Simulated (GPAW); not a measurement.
**O K ELNES/XANES of MnH2O2 (Cm) from DFT**

Aim: the near-edge shape at the O K edge of MnH2O2 (Cm), and what the core hole does to it.

Calculated with GPAW 26.7.0; X-ray absorption from dipole matrix elements to empty bands, plane-wave PAW LDA+U.

## (1) The starting structure

Symmetry: Cm, No. 8, monoclinic system. Conventional cell: a = 5.741 Å, b = 3.317 Å, c = 4.626 Å, α = 90.00°, β = 90.11°, γ = 90.00°. Mn has 6 O at 2.19 to 2.20 Å nearest. Nearest to O lie 1 H at 0.97 Å and 3 Mn at 2.19 to 2.20 Å. Nearest to H lie 1 O at 0.97 Å. Nearest to H lie 1 O at 0.97 Å. Farther neighbours and most contacts between anions are not listed.

Structure file:

```
Mn O H
1.0
     5.74111    0.00000    0.00000
     2.86189    1.65859    4.62649
     2.86189   -1.65859    4.62649
Mn O H
2 4 4
Direct
  0.90177 0.01113 0.01113
  0.40177 0.51113 0.51113
  0.85029 0.39512 0.39512
  0.35029 0.89512 0.89512
  0.45232 0.12694 0.12694
  0.95232 0.62694 0.62694
  0.95377 0.29057 0.29057
  0.45377 0.79057 0.79057
  0.34724 0.23145 0.23145
  0.84724 0.73145 0.73145
```

## (2) Ground state of the crystal

A plain self-consistent run shows whether there is a gap and which moments survive; both decide the set-up of the core-hole run.

scf.py

```python
import numpy as np
from ase import Atoms
from ase.parallel import parprint, paropen
from gpaw import GPAW, PW, FermiDirac, Mixer, MixerDif, setup_paths
from gpaw.test import gen
setup_paths.insert(0, '.')
gen('O', name='nch1s', xcname='LDA', corehole=(1, 0, 0), write_xml=True)
from gpaw.mpi import world
world.barrier()

atoms = Atoms('Mn2O4H4',
    cell=[[5.7411129, 0, 0],
     [2.86188886, 1.65858663, 4.62648823],
     [2.86188886, -1.65858663, 4.62648823]],
    scaled_positions=[[0.90176919, 0.01112863, 0.01112863],
     [0.40176919, 0.51112863, 0.51112863],
     [0.85028912, 0.39511698, 0.39511698],
     [0.35028911, 0.89511699, 0.89511699],
     [0.45232279, 0.12693594, 0.12693594],
     [0.95232279, 0.62693595, 0.62693595],
     [0.95377122, 0.29056627, 0.29056627],
     [0.45377122, 0.79056627, 0.79056627],
     [0.3472355, 0.23145017, 0.23145017],
     [0.8472355, 0.73145017, 0.73145017]],
    magmoms=[4.0, -4.0, 0.0, 0.0, 0.0, 0.0, 0.0, 0.0, 0.0, 0.0],
    pbc=True)
atoms.calc = calc = GPAW(legacy_gpaw=True, mode=PW(500), xc='LDA', setups={'Mn': ':d,3.9', 2: 'nch1s'},
    kpts={'size': (3, 5, 5), 'gamma': True}, occupations=FermiDirac(0.05),
    charge=0, mixer=MixerDif(0.05, 8, 50), maxiter=150,
    convergence={'density': 0.0001}, txt='scf.txt')
energy = atoms.get_potential_energy() + calc.get_reference_energy()
ef = calc.get_fermi_level()
out = dict(energy=energy, fermi=ef, forces=atoms.get_forces().tolist(), magmoms=atoms.get_magnetic_moments().tolist())
parprint(f'all-electron energy {energy:.4f} eV, Fermi level {ef:.4f} eV')
ev = np.array([[calc.get_eigenvalues(k, s) for k in range(len(calc.get_ibz_k_points()))] for s in range(calc.get_number_of_spins())])
out['homo'], out['lumo'], out['counts'] = ev[ev < ef].max(), ev[ev > ef].min(), sorted(set((ev < ef).sum((0, 2)).tolist()))
out['filled'] = (ev[:, 0] < ef).sum(1).tolist()
import json
with paropen('out.json', 'w') as f:
    json.dump(out, f)
```

On the command line:

```
$ OMP_NUM_THREADS=1 mpirun -n 4 gpaw python scf.py
```

Numbers of over 12 decimals in the logs are rounded to 6 here.

The log of the run:

```text
Input parameters:
  convergence: {density: 0.0001}
  kpts: {gamma: True,
         size: (3, 5, 5)}
  maxiter: 150
  mixer: {backend: pulay,
          beta: 0.05,
          method: difference,
          nmaxold: 8,
          weight: 50}
  mode: {ecut: 500.0,
         name: pw}
  occupations: {fixmagmom: False,
                name: fermi-dirac,
                width: 0.05}
  setups: {2: nch1s,
           Mn: :d,3.9}

Initialize ...

[... PAW data sets ...]

Reference energy: -71071.092055  # eV

Spin-polarized calculation.
Initial magnetic moment: 0.000000

[... convergence settings ...]
Symmetries present (total): 2
  [... symmetry matrices ...]

75 k-points: 3 x 5 x 5 Monkhorst-Pack grid
24 k-points in the irreducible part of the Brillouin zone
       k-points in crystal coordinates                weights
   0:     0.00000000    0.00000000    0.00000000          1/75
   1:     0.00000000    0.20000000   -0.20000000          2/75
   2:     0.00000000    0.20000000    0.00000000          4/75
   3:     0.00000000    0.20000000    0.20000000          2/75
   4:     0.00000000    0.40000000   -0.40000000          2/75
   5:     0.00000000    0.40000000   -0.20000000          4/75
   6:     0.00000000    0.40000000    0.00000000          4/75
   7:     0.00000000    0.40000000    0.20000000          4/75
   8:     0.00000000    0.40000000    0.40000000          2/75
   9:     0.33333333   -0.40000000   -0.40000000          2/75
          ...
  23:     0.33333333    0.40000000    0.40000000          2/75

Wave functions: Plane wave expansion
  Cutoff energy: 500.000 eV
  Number of coefficients (min, max): 2211, 2251
  Pulay-stress correction: 0.000000 eV/Ang^3 (de/decut=0.000000)
  Using FFTW library
  Wavefunction extrapolation:
    Improved wavefunction reuse through dual PAW basis

Occupation numbers: Fermi-Dirac:
  width: 0.0500  # eV

Eigensolver
   Davidson(niter=2)

Densities:
  Coarse grid: 30*30*30 grid
  Fine grid: 60*60*60 grid
  Total Charge: 0.000000

Density mixing:
  Method: difference
  Backend: pulay
  Linear mixing parameter: 0.05
  old densities: 8
  Width of damping distribution: 1.1
  Damping of long wavelength oscillations: 50

[... Hamiltonian set-up ...]
Number of atoms: 10
Number of atomic orbitals: 46
Number of bands in calculation: 39
Number of valence electrons: 58
Bands to converge: occupied

... initialized

Initializing position-dependent things.

Density initialized from atomic densities
Creating initial wave functions:
  39 bands from LCAO basis set

                O

                H    H

                     O
            Mn
                O
                H
       H
       O

            Mn

Atomic positions and initial magnetic moments

Positions:
   0 Mn     5.240857   -0.000000    0.102973    ( 0.0000,  0.0000,  4.0000)
   1 Mn     5.232189   -0.000000    4.729461    ( 0.0000,  0.0000, -4.0000)
   2 O      7.143168    0.000000    3.656008    ( 0.0000,  0.0000,  0.0000)
   3 O      7.134500    0.000000    8.282496    ( 0.0000,  0.0000,  0.0000)
   4 O      3.323389   -0.000000    1.174535    ( 0.0000,  0.0000,  0.0000)
   5 O      9.055835   -0.000000    5.801024    ( 0.0000,  0.0000,  0.0000)
   6 H      7.138845    0.000000    2.688603    ( 0.0000,  0.0000,  0.0000)
   7 H      7.130177   -0.000000    7.315091    ( 0.0000,  0.0000,  0.0000)
   8 H      3.318288   -0.000000    2.141603    ( 0.0000,  0.0000,  0.0000)
   9 H      9.050733    0.000000    6.768091    ( 0.0000,  0.0000,  0.0000)

Unit cell:
           periodic     x           y           z      points  spacing
  1. axis:    yes    5.741113    0.000000    0.000000    30     0.1627
  2. axis:    yes    2.861889    1.658587    4.626488    30     0.1041
  3. axis:    yes    2.861889   -1.658587    4.626488    30     0.1041

  Lengths:   5.741113   5.687329   5.687329
  Angles:   33.910942  59.787772  59.787772

Effective grid spacing dv^(1/3) = 0.1483

iter:   1   -71.280074                   -0.0000
iter:   2   -70.979661   -0.60  -0.97    +0.0000
iter:   3   -67.198018   -0.69  -1.01    +0.0000
iter:   4   -67.151927   -1.79  -1.38    +0.0000
iter:   5   -67.279763   -1.49  -1.44    +0.0000
iter:   6   -67.091172   -1.22  -1.82    +0.0000
iter:   7   -67.011495   -2.67  -1.96    +0.0000
iter:   8   -66.990796   -2.81  -2.20    +0.0000
iter:   9   -66.998313c  -3.58  -2.82    +0.0000
iter:  10   -66.989586c  -3.75  -2.44    +0.0000
iter:  11   -66.989181c  -4.13  -3.11    +0.0000
iter:  12   -66.989121c  -5.30  -3.36    +0.0000
iter:  13   -66.989096c  -5.54  -3.74    +0.0000
iter:  14   -66.989105c  -7.12  -4.02c   +0.0000
iter:  15   -66.989125c  -6.74  -4.01c   +0.0000
iter:  16   -66.989125c  -6.12  -4.26c   +0.0000
iter:  17   -66.989123c  -7.38  -4.69c   +0.0000
iter:  18   -66.989124c  -7.90c -4.99c   +0.0000

Converged after 18 iterations.

Dipole moment: (15.776255, -0.000000, 1.038646) |e|*Ang

Total magnetic moment: (0.000000, 0.000000, 0.000000)
Local magnetic moments:
   0 Mn ( 0.000000,  0.000000,  4.501525)
   1 Mn ( 0.000000,  0.000000, -4.501525)
   2 O  ( 0.000000,  0.000000,  0.018087)
   3 O  ( 0.000000,  0.000000, -0.018087)
   4 O  ( 0.000000,  0.000000, -0.018427)
   5 O  ( 0.000000,  0.000000,  0.018427)
   6 H  ( 0.000000,  0.000000,  0.001172)
   7 H  ( 0.000000,  0.000000, -0.001172)
   8 H  ( 0.000000,  0.000000, -0.001200)
   9 H  ( 0.000000,  0.000000,  0.001200)

Energy contributions relative to reference atoms: (reference = -71071.092055)

Kinetic:        +80.816625
Potential:      -73.105599
External:        +0.000000
XC:             -74.873795
Entropy (-ST):   -0.000000
Local:           +0.173645
SIC:             +0.000000
--------------------------
Free energy:    -66.989124
Extrapolated:   -66.989124

Spin contamination: 4.858477 electrons
Showing only first 2 kpts
                      Up                     Down
 Kpt  Band  Eigenvalues  Occupancy  Eigenvalues  Occupancy
  0    27      2.74073    1.00000      2.74073    1.00000
  0    28      3.03289    1.00000      3.03289    1.00000
  0    29      5.06254    0.00000      5.06254    0.00000
  0    30      7.84409    0.00000      7.84409    0.00000

  1    27      2.63228    1.00000      2.63228    1.00000
  1    28      2.71472    1.00000      2.71472    1.00000
  1    29      7.87511    0.00000      7.87511    0.00000
  1    30      8.04667    0.00000      8.04667    0.00000

Fermi level: 4.22511

Gap: 1.757 eV
Transition (v -> c):
  (s=1, k=23, n=28, [0.33, 0.40, 0.40]) -> (s=1, k=0, n=29, [0.00, 0.00, 0.00])
Direct/indirect transitions are different
Direct gap: 2.030 eV
Transition at: (s=1, k=0, n=28, [0.00, 0.00, 0.00])

Forces in eV/Ang:
  0 Mn   -0.02075    0.00000   -0.01004
  1 Mn   -0.02075    0.00000   -0.01004
  2 O     0.01857    0.00000    0.76537
  3 O     0.01857    0.00000    0.76537
  4 O     0.00316    0.00000   -0.77594
  5 O     0.00316    0.00000   -0.77595
  6 H     0.00647    0.00000   -0.79537
  7 H     0.00647    0.00000   -0.79537
  8 H    -0.00742    0.00000    0.81548
  9 H    -0.00742    0.00000    0.81549
Scalar-relativistic atomic LDA calculation for O (Oxygen, Z=8)
Core hole in 1s state (1s occupation: 2.0)
300 radial gridpoints.
|------------------------------------------------|
|------------------------------------------------|
[... the atom generator's iteration count ...]

Energy contributions:
-------------------------
Kinetic:      +74.266897
XC:            -7.772280
Potential:   -141.018865
-------------------------
Total:        -74.524248

state      eigenvalue         ekin         rmax
-----------------------------------------------
1s^2.0 :   -18.772897    28.821965        0.130
2s^2.0 :    -0.872866     3.204810        0.874
2p^4.0 :    -0.337925     2.553337        0.813
-----------------------------------------------
(units: Bohr and Hartree)

Generating PAW setup
Kinetic energy of the core from tauc = 57.689706
Cutoffs:
rc(s)=1.300
rc(p)=1.130
rc(d)=1.170
rc(vbar)=1.300
rc(comp)=1.260
rc(nct)=1.300

Kinetic energy of the core states: 57.643930
Charge: 0.0
Core electrons: 2.0
Valence electrons: 6.0
Pseudo-core charge: 0.000776
Shape function alpha=6.299
Pseudo-electron charge 5.666261
state    eigenvalue         norm
--------------------------------
2s(2) :    -0.872866     1.079797
*s    :     0.127134
2p(4) :    -0.337925     0.876472
*p    :     0.662075
*d    :     0.000000
--------------------------------

Diagonalizing with gridspacing h=0.050

state   all-electron     PAW
-------------------------------
2s:      -0.872866    -0.873954
2p:      -0.337925    -0.341740
*d:                    0.050276
*f:                    0.077289
-------------------------------
all-electron energy -71138.0812 eV, Fermi level 4.2251 eV
```

It took 38 s on 4 MPI ranks of Arm Neoverse V2, shared host; peak memory 0.34 GiB.

The mesh shows a gap of 1.76 eV, so the hole is first treated in a charged cell, without the excited electron.

Site moments (μB): 4.50, -4.50, 0.02, -0.02, -0.02, 0.02, 0.00, 0.00, 0.00, 0.00.

## (3) Spectrum without a core hole, O atom 3

This cheap baseline ignores the attraction of the hole: it shows the absorber's empty states as they are in the ground state. The data set with a hole of occupation 0 only carries the core orbital.

The absorber has 1 H at 0.97 Å and 3 Mn at 2.19 Å (distorted tetrahedral, site symmetry m).

xas.py

```python
import numpy as np
from ase import Atoms
from ase.parallel import parprint, paropen
from gpaw import GPAW, PW, FermiDirac, Mixer, MixerDif, setup_paths
from gpaw.test import gen
setup_paths.insert(0, '.')
gen('O', name='nch1s', xcname='LDA', corehole=(1, 0, 0), write_xml=True)
from gpaw.mpi import world
world.barrier()

atoms = Atoms('Mn2O4H4',
    cell=[[5.7411129, 0, 0],
     [2.86188886, 1.65858663, 4.62648823],
     [2.86188886, -1.65858663, 4.62648823]],
    scaled_positions=[[0.90176919, 0.01112863, 0.01112863],
     [0.40176919, 0.51112863, 0.51112863],
     [0.85028912, 0.39511698, 0.39511698],
     [0.35028911, 0.89511699, 0.89511699],
     [0.45232279, 0.12693594, 0.12693594],
     [0.95232279, 0.62693595, 0.62693595],
     [0.95377122, 0.29056627, 0.29056627],
     [0.45377122, 0.79056627, 0.79056627],
     [0.3472355, 0.23145017, 0.23145017],
     [0.8472355, 0.73145017, 0.73145017]],
    magmoms=[4.0, -4.0, 0.0, 0.0, 0.0, 0.0, 0.0, 0.0, 0.0, 0.0],
    pbc=True)
atoms.calc = calc = GPAW(legacy_gpaw=True, mode=PW(500), xc='LDA', setups={'Mn': ':d,3.9', 2: 'nch1s'},
    kpts={'size': (3, 5, 5), 'gamma': True}, occupations=FermiDirac(0.02),
    charge=0, mixer=MixerDif(0.05, 8, 50), maxiter=150,
    convergence={'density': 0.0001}, txt='scf.txt')
energy = atoms.get_potential_energy() + calc.get_reference_energy()
ef = calc.get_fermi_level()
out = dict(energy=energy, fermi=ef, forces=atoms.get_forces().tolist(), magmoms=atoms.get_magnetic_moments().tolist())
parprint(f'all-electron energy {energy:.4f} eV, Fermi level {ef:.4f} eV')
ev = np.array([[calc.get_eigenvalues(k, s) for k in range(len(calc.get_ibz_k_points()))] for s in range(calc.get_number_of_spins())])
out['homo'], out['lumo'], out['counts'] = ev[ev < ef].max(), ev[ev > ef].min(), sorted(set((ev < ef).sum((0, 2)).tolist()))
out['filled'] = (ev[:, 0] < ef).sum(1).tolist()

from ase.units import Ha
from gpaw.xas import dipole_matrix_elements
nb = int(calc.get_number_of_electrons() / 2) + 66
top, nb = nb, nb + 8 + nb // 12
nscf = calc.fixed_density(kpts={'size': (3, 5, 5), 'gamma': True}, nbands=nb,
    convergence={'bands': top, 'eigenstates': 1e-5}, maxiter=60, txt='nscf.txt')
cell = atoms.cell.array
ops = [cell.T @ U.T @ np.linalg.inv(cell.T) for U in nscf.wfs.kd.symmetry.op_scc]
filled = [29, 29]  # bands filled in the ground state, by spin
E = np.arange(-25, 34, 0.1)
fwhm = np.interp(E, [4, 25], [0.9, 3.5])
Y, X, zero, highest = 0, 0, 1e9, 1e9
for spin in range(nscf.get_number_of_spins()):
    wfs = nscf.wfs
    A = dipole_matrix_elements(wfs.setups[2])
    eps = np.zeros((wfs.kd.nibzkpts, nb))
    d = np.zeros((3, A.shape[1], wfs.kd.nibzkpts, nb), complex)
    for kpt in wfs.kpt_u:
        if kpt.s == spin and 2 in kpt.P_ani:
            eps[kpt.k] = kpt.eps_n * Ha
            d[:, :, kpt.k] = (kpt.weight * wfs.nspins / 2) ** 0.5 * np.inner(A, kpt.P_ani[2])
    world.sum(eps)
    world.sum(d)
    T = np.einsum('amkn,bmkn->abkn', d, d.conj()).real
    T = sum(np.einsum('ai,ijkn,bj->abkn', R, T, R) for R in ops) / len(ops)
    empty = np.ones_like(eps, bool) & (np.arange(nb) >= filled[spin])
    zero, highest = min(zero, eps[empty].min()), min(highest, eps[:, top - 1].min())
    lines = [(eps, T, empty)] if spin == 0 else lines + [(eps, T, empty)]
for eps, T, empty in lines:
    f = np.einsum('aakn->akn', T).reshape(3, -1)
    x = eps.ravel() - zero
    w = np.interp(x, E, fwhm) / 2.35482
    g = np.exp(-0.5 * ((E[:, None] - x) / w) ** 2) / (w * (2 * np.pi) ** 0.5)
    Y = Y + (f * empty.ravel()) @ g.T
    X = X + (f * ~empty.ravel()) @ g.T
out.update(E=E.round(2).tolist(), xas=Y.tolist(), xes=X.tolist(), zero=zero, valid=highest - zero, nk=len(eps), nb=nb)
for i in range(0, len(E), 10):
    parprint(f'{E[i]:7.2f}', *(f'{v:10.3e}' for v in Y[:, i]))
import json
with paropen('out.json', 'w') as f:
    json.dump(out, f)
```

On the command line:

```
$ OMP_NUM_THREADS=1 mpirun -n 4 gpaw python xas.py
```

The log of the run:

```text
Input parameters:
  convergence: {density: 0.0001}
  kpts: {gamma: True,
         size: (3, 5, 5)}
  maxiter: 150
  mixer: {backend: pulay,
          beta: 0.05,
          method: difference,
          nmaxold: 8,
          weight: 50}
  mode: {ecut: 500.0,
         name: pw}
  occupations: {fixmagmom: False,
                name: fermi-dirac,
                width: 0.02}
  setups: {2: nch1s,
           Mn: :d,3.9}

[...]
2s:      -0.872866    -0.873954
2p:      -0.337925    -0.341740
*d:                    0.050276
*f:                    0.077289
-------------------------------
all-electron energy -71138.0812 eV, Fermi level 4.2922 eV
 -25.00 4.691e-252 1.238e-251 3.286e-252
 -24.00 2.646e-242 6.919e-242 1.805e-242
 -23.00 9.532e-233 2.461e-232 6.317e-233
 -22.00 2.195e-223 5.572e-223 1.408e-223
[...]
32.00  1.141e-04  1.192e-04  1.423e-04
  33.00  1.184e-04  1.233e-04  1.618e-04
[key lines of the parts left out:]
Converged after 18 iterations.
Dipole moment: (15.776255, -0.000000, 1.038646) |e|*Ang
Free energy:    -66.989124
Fermi level: 4.29218
```

Run time: 87 s. Hardware: 4 MPI ranks; peak memory 0.47 GiB; 5.8 min of CPU time.

The O K spectrum, O atom 3, no core hole (energy from the lowest empty level; intensity scaled to a mean of 1 over the first 20 eV; polarised curves are means over the symmetry-equivalent atoms):

| E (eV) | isotropic | ε ∥ x | ε ∥ y | ε ∥ z |
| --- | --- | --- | --- | --- |
| -2.0 | 0.00 | 0.00 | 0.00 | 0.00 |
| -1.4 | 0.00 | 0.00 | 0.00 | 0.00 |
| -0.8 | 0.00 | 0.00 | 0.00 | 0.00 |
| -0.2 | 0.00 | 0.00 | 0.00 | 0.01 |
| 0.4 | 0.02 | 0.02 | 0.01 | 0.04 |
| 1.0 | 0.12 | 0.12 | 0.12 | 0.12 |
| 1.6 | 0.30 | 0.25 | 0.27 | 0.37 |
| 2.2 | 0.49 | 0.45 | 0.43 | 0.59 |
| 2.8 | 0.94 | 1.16 | 0.99 | 0.67 |
| 3.4 | 1.22 | 1.38 | 1.46 | 0.82 |
| 4.0 | 0.97 | 0.94 | 1.05 | 0.91 |
| 4.6 | 1.44 | 1.41 | 1.53 | 1.37 |
| 5.2 | 1.62 | 1.62 | 1.56 | 1.67 |
| 5.8 | 1.71 | 1.68 | 1.72 | 1.73 |
| 6.4 | 1.98 | 1.95 | 1.85 | 2.14 |
| 7.0 | 2.31 | 2.01 | 1.97 | 2.95 |
| 7.6 | 2.20 | 1.76 | 1.77 | 3.08 |
| 8.2 | 1.85 | 1.41 | 1.47 | 2.66 |
| 8.8 | 1.50 | 1.14 | 1.18 | 2.19 |
| 9.4 | 1.32 | 1.01 | 0.96 | 2.00 |
| 10.0 | 1.35 | 0.97 | 0.92 | 2.16 |
| 10.6 | 1.29 | 0.90 | 0.89 | 2.08 |
| 11.2 | 1.03 | 0.79 | 0.78 | 1.53 |
| 11.8 | 0.81 | 0.75 | 0.75 | 0.93 |
| 12.4 | 0.77 | 0.87 | 0.88 | 0.55 |
| 13.0 | 0.81 | 1.05 | 1.03 | 0.36 |
| 13.6 | 0.81 | 1.09 | 1.05 | 0.28 |
| 14.2 | 0.70 | 0.92 | 0.91 | 0.27 |
| 14.8 | 0.55 | 0.66 | 0.69 | 0.32 |
| 15.4 | 0.46 | 0.48 | 0.50 | 0.40 |
| 16.0 | 0.45 | 0.42 | 0.42 | 0.50 |
| 16.6 | 0.49 | 0.43 | 0.41 | 0.63 |
| 17.2 | 0.56 | 0.45 | 0.44 | 0.78 |
| 17.8 | 0.64 | 0.46 | 0.47 | 0.97 |
| 18.4 | 0.71 | 0.47 | 0.48 | 1.19 |
| 19.0 | 0.79 | 0.48 | 0.49 | 1.40 |
| 19.6 | 0.87 | 0.52 | 0.53 | 1.55 |
| 20.2 | 0.95 | 0.60 | 0.60 | 1.65 |
| 20.8 | 1.01 | 0.69 | 0.69 | 1.65 |
| 21.4 | 1.04 | 0.78 | 0.77 | 1.57 |
| 22.0 | 1.03 | 0.86 | 0.85 | 1.39 |
| 22.6 | 1.00 | 0.93 | 0.92 | 1.15 |
| 23.2 | 0.96 | 0.98 | 0.98 | 0.90 |
| 23.8 | 0.92 | 1.02 | 1.03 | 0.70 |
| 24.4 | 0.89 | 1.05 | 1.06 | 0.56 |
| 25.0 | 0.88 | 1.06 | 1.08 | 0.50 |
| 25.6 | 0.88 | 1.07 | 1.08 | 0.49 |
| 26.2 | 0.88 | 1.06 | 1.06 | 0.52 |
| 26.8 | 0.87 | 1.03 | 1.02 | 0.56 |
| 27.4 | 0.85 | 0.98 | 0.97 | 0.60 |
| 28.0 | 0.80 | 0.90 | 0.88 | 0.62 |
| 28.6 | 0.74 | 0.81 | 0.79 | 0.62 |
| 29.2 | 0.69 | 0.73 | 0.71 | 0.62 |
| 29.8 | 0.65 | 0.67 | 0.66 | 0.62 |
| 30.4 | 0.65 | 0.64 | 0.64 | 0.65 |
| 31.0 | 0.67 | 0.64 | 0.65 | 0.70 |
| 31.6 | 0.70 | 0.65 | 0.68 | 0.78 |

Main maxima below 24 eV (height): 3.3 eV (1.25), 7.2 eV (2.33), 10.1 eV (1.36), 13.3 eV (0.82) and 21.6 eV (1.04). A K edge sees empty p states; the first features are O p mixed into the empty d states of the Mn neighbours, and the broad ones above probably into the cations' higher empty bands.

The same matrix elements for filled bands give the O K emission of O atom 3 (ground-state approximation; energy from the lowest empty level, largest value 1):

| E (eV) | emission |
| --- | --- |
| -24.00 | 0.00 |
| -23.25 | 0.00 |
| -22.50 | 0.00 |
| -21.75 | 0.00 |
| -21.00 | 0.03 |
| -20.25 | 0.02 |
| -19.50 | 0.00 |
| -18.75 | 0.00 |
| -18.00 | 0.00 |
| -17.25 | 0.00 |
| -16.50 | 0.00 |
| -15.75 | 0.00 |
| -15.00 | 0.00 |
| -14.25 | 0.00 |
| -13.50 | 0.00 |
| -12.75 | 0.00 |
| -12.00 | 0.00 |
| -11.25 | 0.00 |
| -10.50 | 0.03 |
| -9.75 | 0.26 |
| -9.00 | 0.58 |
| -8.25 | 0.33 |
| -7.50 | 0.14 |
| -6.75 | 0.39 |
| -6.00 | 0.79 |
| -5.25 | 1.00 |
| -4.50 | 0.69 |
| -3.75 | 0.36 |
| -3.00 | 0.14 |
| -2.25 | 0.32 |
| -1.50 | 0.08 |
| -0.75 | 0.00 |
| 0.00 | 0.00 |
| 0.75 | 0.00 |
| 1.50 | 0.00 |
| 2.25 | 0.00 |
| 3.00 | 0.00 |

Emission maxima: -9.0 eV (0.58), -5.2 eV (1.00) and -2.4 eV (0.32).

[end of part 1 of 4]

[Banner, clock and machine lines of the logs are left out without a mark of their own.]

[Logs are printed without paths, hosts, clocks, repeated set-up lines and the standing remarks that a program may print on its own settings, such as how far it seeks lower states.]

[Hosts, paths, dates, database ids (printed as entryN), source tags and the programs' standing remarks are cut or masked in the printed files.]

[Lists of maxima count a maximum above −3 eV only where it reaches 4 % of the highest in the window and stands out from its surroundings by 2 % of it (1.5 % where it reaches 55 %); shoulders and weaker maxima are passed over, and of the rest the first, up to two pre-edge ones and the few strongest are named.]
